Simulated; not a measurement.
## CaWO4 (I4_1/a):H_i (+1), local modes and isotope shifts

Which modes are local to H_i in CaWO4 (I4_1/a), and how do they shift with mass?

Main program and level: unnamed code; plane-wave PAW DFT, PBEsol; finite-displacement force constants among the atoms nearest to a defect, the others at rest.

## Step 1: The structure

The cell holds 49 atoms: 8 Ca, 8 W, 32 O and 1 H. Its edges and angles: a = 7.386 Å, b = 7.386 Å, c = 11.255 Å, α = 90.0°, β = 90.0°, γ = 90.0°. It derives from CaWO4 (space group I4_1/a). Nearest the centre at fractional (0.250, 0.250, 0.035): H49 at 1.17 Å, O21 at 1.81 Å, O37 at 2.00 Å, O17 at 2.13 Å, O33 at 2.15 Å, O42 at 2.27 Å, O46 at 2.35 Å, W16 at 2.65 Å. The cell carries charge +1.

The cell's shortest repeat is 7.4 Å.

## Step 2: Vibrational modes, charge +1

Forces under small displacements give the force constants. A mode that lives on the defect needs only the atoms around it, at up to six displacements each.

The 8 atoms nearest to the defect's light atom are displaced in turn, the others stay at rest.

File phon.qp1/input.yaml:

```yaml
crystal:
  lattice:
    - [5.22304128, 5.22304128, 0.0]
    - [-5.22304128, 5.22304128, 0.0]
    - [0.0, 0.0, 11.25480053]
  atoms:
    - { symbol: Ca, position: [0.24755924046, 0.24366234152, 0.7497440566] }
    - { symbol: Ca, position: [0.24931039363, 0.75609474365, 0.24703045371] }
    - { symbol: Ca, position: [0.73855535358, 0.24815664766, 0.24874339355] }
    - { symbol: Ca, position: [0.75030369915, 0.74663854151, 0.74384544886] }
    - { symbol: Ca, position: [-0.00460564839, -0.00648342933, 0.50270181833] }
    - { symbol: Ca, position: [-0.005313885, 0.50245693166, -0.00488444128] }
    - { symbol: Ca, position: [0.50579793921, -0.02407480935, -0.01212595629] }
    - { symbol: Ca, position: [0.50191829295, 0.50160655093, 0.499524017] }
    - { symbol: W, position: [0.21778104008, 0.25742842515, 0.26983108832] }
    - { symbol: W, position: [0.25131602207, 0.74369147422, 0.74643518206] }
    - { symbol: W, position: [0.74969122034, 0.24616003469, 0.74452331877] }
    - { symbol: W, position: [0.74780338551, 0.75012163759, 0.24965434947] }
    - { symbol: W, position: [-0.00478378292, -0.00253326115, -0.00544484897] }
    - { symbol: W, position: [0.00493359988, 0.49920359428, 0.49797184518] }
    - { symbol: W, position: [0.49585040949, -0.00041814193, 0.49848197147] }
    - { symbol: W, position: [0.49506223905, 0.50319235417, -0.00686432116] }
    - { symbol: O, position: [0.03965712405, 0.19833545649, 0.90984267636] }
    - { symbol: O, position: [0.04360879428, 0.70025138318, 0.41511366276] }
    - { symbol: O, position: [0.53192360815, 0.19817998989, 0.40866825014] }
    - { symbol: O, position: [0.54549071097, 0.69806485247, 0.90309187278] }
    - { symbol: O, position: [0.4377570361, 0.28190705724, 0.93448497185] }
    - { symbol: O, position: [0.45640892527, 0.80225265349, 0.41036418205] }
    - { symbol: O, position: [0.98077950132, 0.30237826268, 0.39990838698] }
    - { symbol: O, position: [0.95003886643, 0.79644420382, 0.90949967864] }
    - { symbol: O, position: [0.1956826289, 0.04350422499, 0.34184401161] }
    - { symbol: O, position: [0.21631880254, 0.54585467191, 0.83727831422] }
    - { symbol: O, position: [0.70424909431, 0.04895794711, 0.83156195633] }
    - { symbol: O, position: [0.7069004887, 0.54930024842, 0.33608160735] }
    - { symbol: O, position: [0.2907102467, 0.46057185584, 0.34110690741] }
    - { symbol: O, position: [0.28939781556, 0.94309966227, 0.83278582202] }
    - { symbol: O, position: [0.78075400728, 0.44057857039, 0.83775490058] }
    - { symbol: O, position: [0.79363805943, 0.94950298582, 0.33555897383] }
    - { symbol: O, position: [0.04465694113, 0.30202685799, 0.16618573494] }
    - { symbol: O, position: [0.04976741822, 0.78406376392, 0.66174209696] }
    - { symbol: O, position: [0.54659676547, 0.29292792336, 0.66327838994] }
    - { symbol: O, position: [0.551395706, 0.79786078892, 0.16167726887] }
    - { symbol: O, position: [0.4203357016, 0.20574256622, 0.16976197771] }
    - { symbol: O, position: [0.44979575196, 0.70694256221, 0.65828162487] }
    - { symbol: O, position: [0.9503820667, 0.20739315781, 0.65779311607] }
    - { symbol: O, position: [0.94461758835, 0.70501626841, 0.16185058086] }
    - { symbol: O, position: [0.20023275937, 0.45775950479, 0.58711140187] }
    - { symbol: O, position: [0.19311461349, 0.956687984, 0.08147491017] }
    - { symbol: O, position: [0.68501014575, 0.45772789965, 0.08606713724] }
    - { symbol: O, position: [0.69659825216, 0.96044598432, 0.58473523056] }
    - { symbol: O, position: [0.29801951416, 0.04034006299, 0.58608104755] }
    - { symbol: O, position: [0.30375194576, 0.55448101068, 0.0831782495] }
    - { symbol: O, position: [0.79948267878, 0.0475953298, 0.08309864696] }
    - { symbol: O, position: [0.80321990103, 0.53265110833, 0.58310427195] }
    - { symbol: H, position: [0.38824865916, 0.23548369649, 0.08540377033] }
  host:
    repeats: [1, 1, 1]
    atoms:
      - { symbol: Ca, position: [0.25, 0.25, 0.75] }
      - { symbol: Ca, position: [0.25, 0.75, 0.25] }
      # ... 46 more atoms of the perfect host
total_charge: 1
basis:
  ecutwfc: 420
  xc_grid: 2
hamiltonian:
  xc: pbesol
kpoints:
  mp_grid: { grid: [1, 1, 1] }
scf:
  occupations: { method: fermi_dirac, width: 0.01 }
  max_iter: 60
output: {}
checkpoint:
  read: "../qp1.relax_smeared.run"
  write: "../phon.qp1.run"
  compress: false
  write_wavefunctions: false
  write_every: 100000
phonons:
  supercell: [1, 1, 1]
  displaced_sites: [6, 8, 15, 20, 36, 41, 45, 48]
```

Started as:

```sh
$ dft run input.yaml --threads 4 --pin off --max-ram 7536MiB --backend cpu --events-out ev --progress --plain --runs-dir out
```

Numbers of over 12 decimals in the logs are rounded to 6 here.

The log of the run:

```text
[... repeated set-up lines and file paths are left out, and long positions are rounded to six places ...]
Engine: dft, x86_64-unknown-linux-gnu
Pseudopotentials: kind: paw
Pseudopotential: Ca, paw, valence charge 10, recommended cutoff 420 eV (normal), Ca.paw
Pseudopotential: W, paw, valence charge 14, recommended cutoff 420 eV (normal), W.paw
Pseudopotential: O, paw, valence charge 6, recommended cutoff 420 eV (normal), O.paw
Pseudopotential: H, paw, valence charge 1, recommended cutoff 420 eV (normal), H.paw
Functional definition: PBEsol
  exchange = pbesol_x
  correlation = pbesol_c
Crystal: 49 atoms, lattice volume = 614.066 Å³
Basis set: ecut = 420 eV, 12061 PW (Γ), exchange–correlation on 100×100×160 points (8 copies of the dense FFT grid, shifted against one another)
Bands: 241, of which v1, the nominal top of the filled ones, is band 192 counted from 1 (191 counted from 0)
Symmetry: 1 space group operations
k-points: 1
Non-local potential: Ca, projectors of the file, l = 0: 3, l = 1: 2, l = 2: 2
Non-local potential: W, projectors of the file, l = 0: 3, l = 1: 2, l = 2: 2, l = 3: 1
Non-local potential: O, projectors of the file, l = 0: 2, l = 1: 2, l = 2: 1
Non-local potential: H, projectors of the file, l = 0: 2, l = 1: 1
PAW form: soft (Blöchl's): semilocal exchange-correlation on the pseudo side does not see the compensation charge
PAW frozen core: Ca, regenerated for the run's functional, and the local potential with it (the file was generated under x = pbe(κ = 0.804, μ = 0.219515), c = pbe(β = 0.066725))
PAW frozen core: W, regenerated for the run's functional, and the local potential with it (the file was generated under x = pbe(κ = 0.804, μ = 0.219515), c = pbe(β = 0.066725))
PAW frozen core: O, regenerated for the run's functional, and the local potential with it (the file was generated under x = pbe(κ = 0.804, μ = 0.219515), c = pbe(β = 0.066725))
PAW one-centre angular grid: Ca, 110 points (default); XC on 64 Gauss nodes
PAW one-centre angular grid: W, 590 points (default); XC on 64 Gauss nodes
PAW one-centre angular grid: O, 110 points (default); XC on 64 Gauss nodes
PAW one-centre angular grid: H, 110 points (default); XC on 64 Gauss nodes
Initial density: read from a saved state, or passed on in memory by an earlier SCF of this step, an earlier step, the calling program or the single point that the run made first
Initial wavefunctions: those read from a saved state, or passed on in memory by an earlier step or the calling program
Functional: x = pbesol(κ = 0.804, μ = 0.123457), c = pbesol(β = 0.046)
iter 1 solved again at ethr=1.05e-11 eV; its pass at ethr=3.10e-3 eV (dr2=4.01e-8 eV) is discarded
SCF iter   1: F=—  HF=-114421.175859 eV  |F-HF|=—  |Δ(HF+E_count)|=         —  Δρ=2.74e-6  dr2=3.99e-8  ethr=1.05e-11  ⟨swp⟩=2.0  Hψ=673  notcnv=0
preconditioner: auto → Resta (q_TF=auto, 2.523 Å⁻¹)  ε∞=4.5  [insulator: Δε(μ)=3.329 eV  Ē_g=13.902 eV  σ=0.010 eV  W_gap=1.00  n_scr=152 (ndim 8)  ℏωp=26.1 eV  f_vac=0.036  D(μ)=0.00/eV (n_scr^D=0)  ε∞_Penn≈4.5]
SCF iter   2: F=—  HF=-114421.175859 eV  |F-HF|=—  |Δ(HF+E_count)|=   2.05e-9  Δρ=1.19e-6  dr2=9.87e-9  ethr=1.04e-11  ⟨swp⟩=3.0  Hψ=391  notcnv=0
SCF iter   3: F=—  HF=-114421.175859 eV  |F-HF|=—  |Δ(HF+E_count)|=  9.02e-10  Δρ=7.07e-7  dr2=3.97e-9  ethr=2.57e-12  ⟨swp⟩=2.0  Hψ=325  notcnv=0
SCF iter   4: F=—  HF=-114421.175859 eV  |F-HF|=—  |Δ(HF+E_count)|=   1.80e-9  Δρ=6.56e-7  dr2=2.54e-9  ethr=1.03e-12  ⟨swp⟩=2.0  Hψ=393  notcnv=0
SCF iter   5: F=—  HF=-114421.175859 eV  |F-HF|=—  |Δ(HF+E_count)|=  1.46e-10  Δρ=1.18e-7  dr2=8.55e-11  ethr=1.00e-12  ⟨swp⟩=2.0  Hψ=390  notcnv=0
SCF iter   6: F=-114421.175859 eV  HF=-114421.175859 eV  |F-HF|=1.46e-11  |Δ(HF+E_count)|=  4.37e-11  Δρ=4.79e-8  dr2=1.38e-11  ethr=1.00e-12  ⟨swp⟩=5.0  Hψ=764  notcnv=0
SCF 1 converged in 6 iterations: F = -114421.175859 eV  dr2 = 1.38e-11
[...]
SCF 9 converged in 6 iterations: F = -114421.175703 eV  dr2 = 3.52e-12
[...]
SCF 10 converged in 10 iterations: F = -114421.175668 eV  dr2 = 5.40e-12
[...]
SCF 11 converged in 6 iterations: F = -114421.175664 eV  dr2 = 3.86e-12
[...]
SCF 12 converged in 11 iterations: F = -114421.175700 eV  dr2 = 7.80e-13
[...]
SCF 13 converged in 6 iterations: F = -114421.175687 eV  dr2 = 3.20e-12
[...]
SCF 14 converged in 10 iterations: F = -114421.175782 eV  dr2 = 3.16e-12
[...]
SCF 45 converged in 6 iterations: F = -114421.175833 eV  dr2 = 2.33e-12
[...]
SCF 46 converged in 11 iterations: F = -114421.175837 eV  dr2 = 3.86e-13
[...]
SCF 47 converged in 6 iterations: F = -114421.175842 eV  dr2 = 2.43e-12
[...]
SCF 48 converged in 11 iterations: F = -114421.175835 eV  dr2 = 3.05e-12
[...]
SCF 49 converged in 6 iterations: F = -114421.175840 eV  dr2 = 1.92e-12
SCF converged after 6 iterations
Free energy (F): -114421.175859 eV
Harris-Foulkes:  -114421.175859 eV  (|F-HF|=1.46e-11)
Internal energy: -114421.175859 eV  (E = F + TS)
E sigma→0 (E₀):  -114421.175859 eV
Fermi energy:    9.164214 eV
--- Per-component energies (eV) ---
  E_band       = -3124.288229
  E_kinetic    = 11392.927400
  E_local      = -25258.419304  (includes V_loc(G=0)·N_el)
  E_nonlocal   = 2077.909226
  E_hartree    = 8788.266733
  E_xc         = -5527.416358
  E_vxc        = -6245.367735  (∫ρ·V_xc dr)
  E_paw        = -79051.396878  (= ΣΔE_a)
  E_vpaw       = -2667.947870  (= ΣTr[D̂ρ^β])
  E_aug_tail   = 0.076657  (compensation charges beyond the density's cutoff)
  E_ewald      = -26846.977240
  E_core_change = 3.853905  (= ΣΔE_core)
  E_smearing   = -0.000000  (= −TS)
  E_closure    = -0.000000  (closes the sum)
  E_deformation_potential = 17.190615  (in the stress; not in F)
  Σ components = -114421.175859   (vs F -114421.175859, Δ=0.00e0)
--- Forces (eV/Å), atoms counted from 1 ---
  atom   1  Ca    -0.00063038     0.00029580    -0.00011539
  atom   2  Ca    -0.00017204     0.00003084     0.00088526
  [... 6 atoms left out ...]
  atom   9  W     -0.00272722     0.00095981     0.00248164
  [... 3 atoms left out ...]
  atom  13  W      0.00061970    -0.00135559    -0.00396081
  [... 2 atoms left out ...]
  atom  16  W      0.00126676     0.00490165    -0.00395378
  atom  17  O      0.00004735    -0.00083334     0.00102804
  [... 3 atoms left out ...]
  atom  21  O     -0.00033566     0.00053896     0.00152838
  [... 11 atoms left out ...]
  atom  33  O      0.00201544     0.00056604     0.00124295
  [... 3 atoms left out ...]
  atom  37  O     -0.00100642    -0.00022905    -0.00655061
  [... 4 atoms left out ...]
  atom  42  O      0.00108326     0.00182659     0.00100260
  [... 3 atoms left out ...]
  atom  46  O     -0.00297041    -0.00199310     0.00184143
  [... 2 atoms left out ...]
  atom  49  H      0.00039799     0.00061633     0.00321105
  max |Σ_I F_I| component: 3.76e-7 eV/Å
--- Band table (eV) ---
  k-point 0: bands = ["-66.5948", "-66.1842", "-66.1229", "-66.0250", [... 233 left out ...] "15.1948", "15.2288", "15.2770", "15.3002"]
--- Phonons: 48 displaced members + reference (amplitude 0.0025 Å, Σ member SCF iterations 384) ---
  symmetry images taken by strict's conditions (phonons.symmetry_images: auto; settled by no image being taken that strict refuses)
  force constants formed among 8 of 49 sites (Ca 6, W 8, W 15, O 20, O 36, O 41, O 45, H 48); the other 41 at rest. The modes move the named sites alone.
  the frequencies, the zero-point energy and the sums are of the block with the acoustic sum rule laid on its rows. Row sums over every site: 3.4e-4 eV/Å² at the most
  transpose residual: 5.5e-4 eV/Å²
  largest component of a force at the reference: 6.6e-3 eV/Å on a named site, 4.2e-3 eV/Å on a site at rest
  frequencies among the named sites at Γ of the cell (cm⁻¹): 102.69 138.12 178.27 193.01 206.21 211.58 227.18 244.17 251.21 274.80 278.61 305.37 310.83 320.52 342.69 359.94 374.12 650.90 776.20 798.61 840.42 866.44 1033.82 3091.93
  unstable modes among the named sites: 0
  frequencies as built, with no sum rule (cm⁻¹): 102.69 138.12 178.27 193.00 206.21 211.58 227.18 244.17 251.21 274.80 278.61 305.37 310.83 320.52 342.69 359.94 374.12 650.91 776.20 798.61 840.43 866.44 1033.82 3091.92
  zero-point energy: 0.767315 eV/cell   skipped modes (ω ≤ 0): 0
  not written: the harmonic force-constant file, the file of eigenvectors (these modes' are written with the force constants), the density of states and the dispersion, which are of every site
```

The job ended after 2.4 min (4 threads of Intel Xeon Platinum 8259CL at 2.50GHz (Skylake/Cascade Lake), shared host; peak memory 0.97 GiB).

Frequencies (cm⁻¹): 103, 138, 178, 193, 206, 212, 227, 244, 251, 275, 279, 305, 311, 321, 343, 360, 374, 651, 776, 799, 840, 866, 1034, 3092.

The highest modes, neighbours within 0.3 cm⁻¹ together, with the atoms that hold the largest share of the mass-weighted motion:

```tsv
mode (cm⁻¹)	modes	mostly on	share
3092	1	H49	0.94
1034	1	H49	0.94
866	1	H49 and 3 O	0.96
840	1	3 O atoms	0.59
799	1	O42	0.77
776	1	3 O atoms	0.87
651	1	O37	0.89
374	1	4 O atoms	0.86
360	1	4 O atoms	0.77
343	1	3 O atoms	0.65
321	1	W9	0.47
311	1	2 W atoms	0.64
```

Displacements in the mode at 3092 cm⁻¹, the longest set to 1:

```tsv
atom	x	y	z
H49	0.33	0.02	0.94
O37	-0.02	0.00	-0.06
```

The same force constants with one atom's mass changed (harmonic; one of equivalent atoms and modes; a selection: the three modes with most weight on each atom were tried, and rows pass where the shift fits the atom's share). 0.113 u is the muon, whose zero-point motion makes the harmonic value poor.

```tsv
atom	mass (u)	new mass (u)	mode (cm⁻¹)	with the new mass (cm⁻¹)	old over new
H49	1.008	0.113	3092	8963	0.345
H49	1.008	0.113	1034	3028	0.341
H49	1.008	2.014	3092	2255	1.371
H49	1.008	3.016	3092	1898	1.629
O21	15.999	17.999	776	742	1.046
O37	15.999	17.999	651	618	1.054
O21	15.999	17.999	360	353	1.021
O37	15.999	17.999	343	338	1.015
O21	15.999	17.999	251	245	1.024
O37	15.999	17.999	244	240	1.017
```

## Step 3: What came out

```json
{
 "atoms displaced": "8",
 "highest modes": "3092, 1034, 866, 840 cm⁻¹",
 "highest mode lies on": "H49, share 0.94"
}
```

What this shows: The highest mode among the displaced atoms lies at 3092 cm⁻¹, with a share of 0.94 on H49. More than 3 % above the host's highest zone-centre mode (906 cm⁻¹, from a linear-response run of the host's unit cell, which may be at another functional or a lower cutoff, so it is good to some per cent) lie 3092 cm⁻¹ (H49), 1034 cm⁻¹ (H49). A mode above the host's spectrum can't spread into the crystal, and holding atoms can only lower the highest mode, so that one is local unless the host has higher modes off the zone centre. In the relaxed cell the nearest neighbours of H49 are O37 at 1.00 Å, O21 at 1.77 Å and W16 at 2.37 Å. Deuterium moves the 3092 cm⁻¹ mode to 2255 cm⁻¹, a ratio of 1.371 against √2 = 1.414 for a hydrogen on a fixed wall. These values are harmonic: anharmonicity lowers a free stretch of hydrogen by some per cent, and for hydrogen in a short hydrogen bond or a bridge it is much larger. Limits: harmonic modes at zero temperature, the far atoms held, one cell of 49 atoms sampled at the zone centre, and PBEsol's own bond lengths, which move frequencies by a few per cent.

[Logs are printed without paths, hosts, clocks, repeated set-up lines and the standing remarks that a program may print on its own settings, such as how far it seeks lower states.]

[Hosts, paths, dates, database ids (printed as entryN), source tags and the programs' standing remarks are cut or masked in the printed files.]

[For some hosts the program warned that the k-mesh of the response run may be too coarse for force constants and the static dielectric constant; such warnings are not shown here.]
